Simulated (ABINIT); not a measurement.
**Beyond one shot: BaO (Fm-3m)**

Wanted: G0W0 and self-consistent gaps of BaO (Fm-3m), with the cost of the cycles.

Program: ABINIT 10.8.3. Level of theory: LDA and many-body steps on it, plane waves. Results are calculated unless marked as measured.

The database entry behind the starting cell differs from later determinations by our own check (about 0.7 % short), so it need not match the best structure at ambient conditions.

**1. The starting structure**

The structure is cubic, space group Fm-3m (No. 225). Conventional cell: a = 5.500 Å, b = 5.500 Å, c = 5.500 Å, α = 90.00°, β = 90.00°, γ = 90.00°. Nearest to Ba lie 6 O at 2.75 Å. Nearest to O lie 6 Ba at 2.75 Å. Farther neighbours and most contacts between anions are not listed.

As a file:

```cif
data_structure
_symmetry_space_group_name_H-M 'P 1'
_symmetry_Int_Tables_number 1
_cell_length_a 3.8891
_cell_length_b 3.8891
_cell_length_c 3.8891
_cell_angle_alpha 60.000
_cell_angle_beta 60.000
_cell_angle_gamma 60.000
_cell_volume 41.59
loop_
_atom_site_label
_atom_site_type_symbol
_atom_site_fract_x
_atom_site_fract_y
_atom_site_fract_z
_atom_site_occupancy
Ba1 Ba 0.00000 0.00000 0.00000 1
O2 O 0.50000 0.50000 0.50000 1
```

The cell and positions come from the Crystallography Open Database and are kept as given unless a step says otherwise. Spin-orbit coupling is left out unless a step names it.

**2. Empty states on the mesh, 4×4×4 mesh, 50 bands**

This step: ABINIT 10.8.3; DFT, LDA, plane waves, norm-conserving pseudopotentials.

The sums over transitions need many empty states on a uniform mesh; this step solves for them.

Input file run.abi:

```
acell 3*1.0 Angstrom
rprim 
  -0.000000000000 2.750000000000 2.750000000000
  2.750000000000 -0.000000000000 2.750000000000
  2.750000000000 2.750000000000 -0.000000000000
ntypat 2
znucl 56 8
natom 2
typat 1 2
xred 
  0.000000000000 0.000000000000 0.000000000000
  0.500000000000 0.500000000000 0.500000000000
pp_dirpath "pseudos"
pseudos "Ba.upf, O.upf"
ecut 36
ngkpt 4 4 4
nshiftk 1
shiftk 0 0 0
kptopt 1
chksymbreak 0
iscf -2
irdden 1
istwfk *1
nband 50
nbdbuf 4
tolwfr 1e-09
nstep 60
prtvol 0
indata_prefix "in"
outdata_prefix "out"
tmpdata_prefix "tmp"
```

Run with:

```bash
$ OMP_NUM_THREADS=1 mpirun -n 4 abinit run.abi > log
```

Numbers of over 12 decimals in the logs are rounded to 6 here.

Log:

```text
.Version 10.8.3 of ABINIT. v10.8.2 released Aug 2026.

 Symmetries : space group Fm -3 m (#225); Bravais cF (face-center cubic)
[... echo of the input left out ...]
== DATASET  1 ==================================================================
-   mpi_nproc: 4, omp_nthreads: 1 (-1 if OMP is not activated)

--- !DatasetInfo
iteration_state: {dtset: 1, }
dimensions: {natom: 2, nkpt: 8, mband: 50, nsppol: 1, nspinor: 1, nspden: 1, mpw: 2914, }
cutoff_energies: {ecut:  36.0, pawecutdg:  -1.0, }
[...]
1.51580    1.55180    1.55180    1.55180    1.69353    1.69850    1.69850    1.69850
   1.78107    1.78107    1.78107    1.80751    1.80751    1.80751    1.87754    1.87754
   1.87754    1.94161
 prteigrs : prtvol=0 or 1, do not print more k-points.

== END DATASET(S) ==============================================================
================================================================================

 -outvars: echo values of variables after computation  --------
            nband          50
             nkpt           8
          spgroup         225
 [... the other variables as echoed above ...]

 Calculation completed.
```

The job ended after 7.3 s (4 MPI ranks of Arm Neoverse V1, shared host; peak memory 0.26 GiB).

Numbers from this step:

| Quantity | Value |
| --- | --- |
| gap | 1.801 eV |
| k of the valence top | 0.5, 0.5, 0 |
| k of the conduction bottom | 0.5, 0.5, 0 |
| least direct gap | 1.801 eV |
| k points computed | 8 |
| lowest point of the top converged band, above the valence top | 43.74 eV |

On this mesh the gap is 1.801 eV.

The density comes from a self-consistent run that is not shown.

**3. Screening, 4×4×4 mesh, 46 bands, screening to 106.1 eV**

The RPA dielectric matrix is built and inverted for each q.

This step: RPA screening on LDA, plane waves, norm-conserving pseudopotentials.

run.abi: that of step 2 with these lines changed.

```diff
@@ -20,10 +20,11 @@
 chksymbreak 0
-iscf -2
-irdden 1
 istwfk *1
-nband 50
-nbdbuf 4
-tolwfr 1e-09
-nstep 60
-prtvol 0
+occopt 1
+irdwfk 1
+optdriver 3
+nband 46
+ecuteps 3.9
+inclvkb 2
+awtr 1
+symchi 1
 indata_prefix "in"
```

Log:

```text
.Version 10.8.3 of ABINIT. v10.8.2 released Aug 2026.

 Symmetries : space group Fm -3 m (#225); Bravais cF (face-center cubic)
[... echo of the input left out ...]
== DATASET  1 ==================================================================
-   mpi_nproc: 4, omp_nthreads: 1 (-1 if OMP is not activated)

--- !DatasetInfo
iteration_state: {dtset: 1, }
dimensions: {natom: 2, nkpt: 8, mband: 46, nsppol: 1, nspinor: 1, nspden: 1, mpw: 2914, }
cutoff_energies: {ecut:  36.0, pawecutdg:  -1.0, }
electrons: {nelect:   1.60000000E+01, charge:   0.00000000E+00, occopt:   1.00000000E+00, tsmear:   1.00000000E-02, }

 SCREENING: Calculation of the susceptibility and dielectric matrices

 Based on a program developped by R.W. Godby, V. Olevano, G. Onida, and L. Reining.
 Incorporated in ABINIT by V. Olevano, G.-M. Rignanese, and M. Torrent.
.Using double precision arithmetic ; gwpc =  8

[... cell and pseudopotentials left out ...]
--------------------------------------------------------------------------------

 ==== K-mesh for the wavefunctions ====
 Number of points in the irreducible wedge :     8
[... list of points left out ...]
 Together with 48 symmetry operations and time-reversal symmetry
 yields    64 points in the full Brillouin Zone.

 ==== Q-mesh for the screening function ====
 Number of points in the irreducible wedge :     8
[... list of points left out ...]
 Together with 48 symmetry operations and time-reversal symmetry
 yields    64 points in the full Brillouin Zone.

 setmesh: FFT mesh size selected  =    27x   27x   27
          total number of points  =        19683

 vcoul_init : cutoff-mode = AUXILIARY_FUNCTION
 q-points for optical limit:   1
     1)      0.000010    0.000020    0.000030

- screening: taking advantage of time-reversal symmetry
- Maximum band index for partially occupied states nbvw = 8
- Remaining bands to be divided among processors   nbcw = 38
- Number of bands treated by each node ~9

 Number of electrons calculated from density =   16.0000; Expected =   16.0000
 average of density, n =  0.057003
 r_s =    1.6119
 omega_plasma =   23.0305 [eV]

 calculating chi0 at frequencies [eV] :
  1    0.000000E+00    0.000000E+00
  2    0.000000E+00    2.303049E+01

--------------------------------------------------------------------------------
  q-point number  1        q = ( 0.000000, 0.000000, 0.000000) [r.l.u.]
--------------------------------------------------------------------------------
[... chi0 elements left out ...]
 For q-point:  0.000010 0.000020 0.000030
  dielectric constant =   4.3451
  dielectric constant without local fields =   4.8199

  Average fulfillment of the sum rule on Im[epsilon] for q-point    1 :     60.02  [%]
[... wings left out ...]
  q-point number  2        q = ( 0.250000, 0.000000, 0.000000) [r.l.u.]
--------------------------------------------------------------------------------
[... chi0 elements left out ...]
  Average fulfillment of the sum rule on Im[epsilon] for q-point    2 :     80.40  [%]

 [... 6 further q-points ...]
```

The job ended after 7.4 s (4 MPI ranks; peak memory 0.51 GiB; 29 s of CPU time).

This step gave:

* ε∞ with local fields, on this mesh, along the program's q direction: 4.345
* the same without local fields: 4.820
* plasma frequency: 23.03 eV
* plane waves in the screening matrix: 113

Local fields lower ε∞ by 10 %. On a Γ-centred mesh this coarse the value itself is usually too large, while a short band sum pulls it down.

**4. G0W0**

The self-energy is evaluated for the states that the input lists, and the levels follow from it, in one-shot runs by the linearised quasiparticle equation.

This step: G0W0 on LDA, plane waves, norm-conserving pseudopotentials.

run.abi: that of step 3 with these lines changed.

```diff
@@ -23,8 +23,17 @@
 irdwfk 1
-optdriver 3
+optdriver 4
 nband 46
+gwcalctyp 0
+ecutsigx 36
+symsigma 1
+nkptgw 2
+kptgw 
+  0.5000000000 0.5000000000 0.0000000000
+  0.0000000000 0.0000000000 0.0000000000
+bdgw 
+  6 10
+  6 12
 ecuteps 3.9
-inclvkb 2
-awtr 1
-symchi 1
+irdscr 1
+ppmodel 1
 indata_prefix "in"
```

Log:

```text
.Version 10.8.3 of ABINIT. v10.8.2 released Aug 2026.

 Symmetries : space group Fm -3 m (#225); Bravais cF (face-center cubic)
[... echo of the input left out ...]
== DATASET  1 ==================================================================
-   mpi_nproc: 4, omp_nthreads: 1 (-1 if OMP is not activated)

--- !DatasetInfo
iteration_state: {dtset: 1, }
dimensions: {natom: 2, nkpt: 8, mband: 46, nsppol: 1, nspinor: 1, nspden: 1, mpw: 2914, }
cutoff_energies: {ecut:  36.0, pawecutdg:  -1.0, }
electrons: {nelect:   1.60000000E+01, charge:   0.00000000E+00, occopt:   1.00000000E+00, tsmear:   1.00000000E-02, }

 SIGMA: Calculation of the GW corrections

 Based on a program developped by R.W. Godby, V. Olevano, G. Onida, and L. Reining.
 Incorporated in ABINIT by V. Olevano, G.-M. Rignanese, and M. Torrent.
.Using double precision arithmetic ; gwpc =  8

[... cell and pseudopotentials left out ...]
--------------------------------------------------------------------------------

 ==== K-mesh for the wavefunctions ====
 Number of points in the irreducible wedge :     8
[... list of points left out ...]
 Together with 48 symmetry operations and time-reversal symmetry
 yields    64 points in the full Brillouin Zone.

 ==== Q-mesh for screening function ====
 Number of points in the irreducible wedge :     8
[... list of points left out ...]
 Together with 48 symmetry operations and time-reversal symmetry
 yields    64 points in the full Brillouin Zone.

 vcoul_init : cutoff-mode = AUXILIARY_FUNCTION
 q-points for optical limit:   1
     1)      0.000010    0.000020    0.000030
 setmesh: FFT mesh size selected  =    40x   40x   40
          total number of points  =        64000

 Number of electrons calculated from density =   16.0000; Expected =   16.0000
 average of density, n =  0.057003
 r_s =    1.6119
 omega_plasma =   23.0305 [eV]

 === KS Band Gaps ===
  >>>> For spin  1
   Minimum direct gap =   1.8012 [eV], located at k-point      :   0.5000  0.5000  0.0000
   Fundamental gap    =   1.8012 [eV], Top of valence bands at :   0.5000  0.5000  0.0000
                                       Bottom of conduction at :   0.5000  0.5000  0.0000
 SIGMA fundamental parameters:
 PLASMON POLE MODEL  1
 number of plane-waves for SigmaX                 2891
 number of plane-waves for SigmaC and W            113
 number of plane-waves for wavefunctions          2891
 number of bands                                    46
 number of independent spin polarizations            1
 number of spinorial components                      1
 number of k-points in IBZ                           8
 number of q-points in IBZ                           8
 number of symmetry operations                      48
 number of k-points in BZ                           64
 number of q-points in BZ                           64
 number of frequencies for dSigma/dE                 9
 frequency step for dSigma/dE [eV]                0.25
 number of omega for Sigma on real axis              0
 max omega for Sigma on real axis  [eV]           0.00
 zcut for avoiding poles [eV]                     0.10

 EPSILON^-1 parameters (SCR file):
 dimension of the eps^-1 matrix on file            113
 dimension of the eps^-1 matrix used               113
 number of plane-waves for wavefunctions          2891
 number of bands                                    46
 number of q-points in IBZ                           8
 number of frequencies                               2
 number of real frequencies                          1
 number of imag frequencies                          1

 matrix elements of self-energy operator (all in [eV])

 Perturbative Calculation

--- !SelfEnergy_ee
iteration_state: {dtset: 1, }
kpoint     : [   0.500,    0.500,    0.000, ]
spin       : 1
KS_gap     :    1.801
QP_gap     :    3.094
Delta_QP_KS:    1.292
data: !SigmaeeData |
     Band     E0 <VxcDFT>   SigX SigC(E0)      Z dSigC/dE  Sig(E)    E-E0       E
        6   5.226 -18.429 -23.463   4.606   0.770  -0.298 -18.759  -0.329   4.897
        7   5.226 -18.429 -23.463   4.606   0.770  -0.298 -18.759  -0.329   4.897
        8   5.446 -18.417 -23.293   4.442   0.775  -0.290 -18.753  -0.336   5.110
        9   7.248  -9.085  -4.483  -3.472   0.847  -0.181  -8.128   0.956   8.204
       10  11.511 -11.877  -6.696  -3.636   0.837  -0.195 -10.585   1.293  12.804

--- !SelfEnergy_ee
iteration_state: {dtset: 1, }
kpoint     : [   0.000,    0.000,    0.000, ]
spin       : 1
KS_gap     :    3.878
QP_gap     :    5.200
Delta_QP_KS:    1.322
data: !SigmaeeData |
     Band     E0 <VxcDFT>   SigX SigC(E0)      Z dSigC/dE  Sig(E)    E-E0       E
        6   4.993 -18.277 -23.455   4.728   0.768  -0.302 -18.623  -0.346   4.647
[...]
10  10.087 -10.115  -4.929  -3.749   0.842  -0.188  -8.904   1.210  11.297
       11  10.087 -10.115  -4.929  -3.749   0.842  -0.188  -8.904   1.210  11.297
       12  10.087 -10.115  -4.929  -3.749   0.842  -0.188  -8.904   1.210  11.297

== END DATASET(S) ==============================================================
================================================================================

 -outvars: echo values of variables after computation  --------
           etotal      0.0000000000E+00
            nband          46
             nkpt           8
          spgroup         225
 [... the other variables as echoed above ...]

 Calculation completed.
```

Elapsed: 3.9 s, on 4 MPI ranks; peak memory 0.54 GiB; 15 s of CPU time.

Numbers from this step:

```yaml
g0w0_gap_on_the_points_computed: 3.094 eV
starting_gap_on_the_mesh: 1.801 eV
k_of_the_valence_top: 0.5, 0.5, 0
k_of_the_conduction_bottom: 0.5, 0.5, 0
z_at_the_valence_top: 0.775
z_at_the_conduction_bottom: 0.847
least_direct_g0w0_gap_on_the_computed_points: 3.094 eV
```

The gap on the mesh goes from 1.80 eV to 3.09 eV, a correction of +1.29 eV.

**5. evGW0, cycle 1**

This step: evGW0 on LDA, plane waves, norm-conserving pseudopotentials.

run.abi: that of step 4 with these lines changed.

```diff
@@ -25,12 +25,24 @@
 nband 46
-gwcalctyp 0
+gwcalctyp 10
 ecutsigx 36
 symsigma 1
-nkptgw 2
+nkptgw 8
 kptgw 
+  0.0000000000 0.0000000000 0.0000000000
+  0.2500000000 0.0000000000 0.0000000000
+  0.5000000000 0.0000000000 0.0000000000
+  0.2500000000 0.2500000000 0.0000000000
+  0.5000000000 0.2500000000 0.0000000000
+  -0.2500000000 0.2500000000 0.0000000000
   0.5000000000 0.5000000000 0.0000000000
-  0.0000000000 0.0000000000 0.0000000000
+  -0.2500000000 0.5000000000 0.2500000000
 bdgw 
-  6 10
-  6 12
+  1 12
+  1 12
+  1 12
+  1 12
+  1 12
+  1 12
+  1 12
+  1 12
 ecuteps 3.9
```

Log:

```text
.Version 10.8.3 of ABINIT. v10.8.2 released Aug 2026.

 Symmetries : space group Fm -3 m (#225); Bravais cF (face-center cubic)
[... echo of the input left out ...]
== DATASET  1 ==================================================================
-   mpi_nproc: 4, omp_nthreads: 1 (-1 if OMP is not activated)

--- !DatasetInfo
iteration_state: {dtset: 1, }
dimensions: {natom: 2, nkpt: 8, mband: 46, nsppol: 1, nspinor: 1, nspden: 1, mpw: 2914, }
cutoff_energies: {ecut:  36.0, pawecutdg:  -1.0, }
electrons: {nelect:   1.60000000E+01, charge:   0.00000000E+00, occopt:   1.00000000E+00, tsmear:   1.00000000E-02, }

 SIGMA: Calculation of the GW corrections

 Based on a program developped by R.W. Godby, V. Olevano, G. Onida, and L. Reining.
 Incorporated in ABINIT by V. Olevano, G.-M. Rignanese, and M. Torrent.
.Using double precision arithmetic ; gwpc =  8

[... cell and pseudopotentials left out ...]
--------------------------------------------------------------------------------

 ==== K-mesh for the wavefunctions ====
 Number of points in the irreducible wedge :     8
[... list of points left out ...]
 Together with 48 symmetry operations and time-reversal symmetry
 yields    64 points in the full Brillouin Zone.

 ==== Q-mesh for screening function ====
 Number of points in the irreducible wedge :     8
[... list of points left out ...]
 Together with 48 symmetry operations and time-reversal symmetry
 yields    64 points in the full Brillouin Zone.

 vcoul_init : cutoff-mode = AUXILIARY_FUNCTION
 q-points for optical limit:   1
     1)      0.000010    0.000020    0.000030
 setmesh: FFT mesh size selected  =    40x   40x   40
          total number of points  =        64000

 Number of electrons calculated from density =   16.0000; Expected =   16.0000
[...]
QP_gap     :    3.094
Delta_QP_KS:    1.292
data: !SigmaeeData |
     Band     E_DFT   <VxcDFT>   E(N-1)  <Hhartree>   SigX  SigC[E(N-1)]    Z     dSigC/dE  Sig[E(N)]  DeltaE  E(N)_pert E(N)_diago
[...]
--- !SelfEnergy_ee
iteration_state: {dtset: 1, }
kpoint     : [  -0.250,    0.500,    0.250, ]
spin       : 1
KS_gap     :    4.722
QP_gap     :    6.239
Delta_QP_KS:    1.517
data: !SigmaeeData |
     Band     E_DFT   <VxcDFT>   E(N-1)  <Hhartree>   SigX  SigC[E(N-1)]    Z     dSigC/dE  Sig[E(N)]  DeltaE  E(N)_pert E(N)_diago
[...]
11    12.422   -12.152    12.422    24.574    -6.781    -3.731     0.835    -0.197   -10.781     1.371    13.793    14.063
       12    15.366   -14.374    15.366    29.740    -8.230    -4.001     0.809    -0.235   -12.639     1.735    17.101    17.509

 New Fermi energy :        2.460402E-01 Ha ,    6.695094E+00 eV
 New Exchange energy :    -6.617788E+00 Ha ,   -1.800792E+02 eV

 === QP Band Gaps ===
  >>>> For spin  1
   Minimum direct gap =   3.3644 [eV], located at k-point      :   0.5000  0.5000  0.0000
   Fundamental gap    =   3.3644 [eV], Top of valence bands at :   0.5000  0.5000  0.0000
                                       Bottom of conduction at :   0.5000  0.5000  0.0000

 writing QP data on file : out_QPS

 Convergence of QP corrections
 >>>>> For spin  1 <<<<<
.  kptgw no:  1; Maximum DeltaE = (  -1.302   0.001) for band index:  4
.  kptgw no:  2; Maximum DeltaE = (  -1.315   0.000) for band index:  3
.  kptgw no:  3; Maximum DeltaE = (   1.473   0.000) for band index: 10
[...]
.  kptgw no:  7; Maximum DeltaE = (   1.565   0.003) for band index: 11
.  kptgw no:  8; Maximum DeltaE = (   1.735  -0.000) for band index: 12

== END DATASET(S) ==============================================================
================================================================================

 -outvars: echo values of variables after computation  --------
           etotal      0.0000000000E+00
            nband          46
             nkpt           8
          spgroup         225
 [... the other variables as echoed above ...]

 Calculation completed.
```

Wall time 24 s (4 MPI ranks); peak memory 0.9 GiB.

Numbers from this step:

```
quasiparticle gap on the mesh                         : 3.364 eV
gap of the density functional on the mesh             : 1.801 eV
k of the valence top                                  : 0.5, 0.5, 0
k of the conduction bottom                            : 0.5, 0.5, 0
Z at the valence top                                  : 0.775
Z at the conduction bottom                            : 0.847
least direct quasiparticle gap on the computed points : 3.364 eV
```

Against G0W0 in ABINIT (4×4×4 mesh, 46 bands, screening to 106.1 eV, Godby-Needs plasmon pole), the gap moves by +0.270 eV. This first cycle still uses the starting levels; it takes the full correction, at all points of the mesh, and its linearised value is 3.094 eV.

**6. evGW0, cycle 2**

The corrected levels of the last cycle go back in.

run.abi: that of step 5 with these lines changed.

```diff
@@ -50,2 +50,3 @@
 ppmodel 1
+irdqps 1
 indata_prefix "in"
```

Log:

```text
.Version 10.8.3 of ABINIT. v10.8.2 released Aug 2026.

 Symmetries : space group Fm -3 m (#225); Bravais cF (face-center cubic)
[... echo of the input left out ...]
== DATASET  1 ==================================================================
-   mpi_nproc: 4, omp_nthreads: 1 (-1 if OMP is not activated)

--- !DatasetInfo
iteration_state: {dtset: 1, }
dimensions: {natom: 2, nkpt: 8, mband: 46, nsppol: 1, nspinor: 1, nspden: 1, mpw: 2914, }
cutoff_energies: {ecut:  36.0, pawecutdg:  -1.0, }
[...]
.  kptgw no:  3; Maximum DeltaE = (  -1.199   0.020) for band index:  1
[...]
.  kptgw no:  7; Maximum DeltaE = (  -0.824   0.881) for band index:  1
.  kptgw no:  8; Maximum DeltaE = (  -0.501   0.768) for band index:  1

== END DATASET(S) ==============================================================
================================================================================

 -outvars: echo values of variables after computation  --------
           etotal      0.0000000000E+00
            nband          46
             nkpt           8
          spgroup         225
 [... the other variables as echoed above ...]

 Calculation completed.
```

Wall time 25 s (4 MPI ranks); peak memory 0.9 GiB.

This step gave:

```
quasiparticle gap on the mesh                         : 3.299 eV
gap of the density functional on the mesh             : 1.801 eV
k of the valence top                                  : 0.5, 0.5, 0
k of the conduction bottom                            : 0.5, 0.5, 0
least direct quasiparticle gap on the computed points : 3.299 eV
```

Against the cycle before, the gap moves by −0.065 eV.

[end of part 1 of 3]

[Paths, hosts, dates, memory and timing lines, banners, echoed tables and standing remarks are left out of the program output.]

[Logs are printed without paths, hosts, clocks, repeated set-up lines and the standing remarks that a program may print on its own settings, such as how far it seeks lower states.]

[Runs of the session that timed out or met a known fault of the program may be left out.]

[Hosts, paths, dates, database ids (printed as entryN), source tags and the programs' standing remarks are cut or masked in the printed files.]

[G0W0 gaps are taken among the corrected bands and points alone; a level outside them can change the order at an edge.]

[Where the unnamed code stands beside ABINIT at settings called matched, ABINIT's density can come from a denser mesh and the files from another edition; pairs whose starting gaps differed by over 0.03 eV were left out, so agreement reads better than it is.]
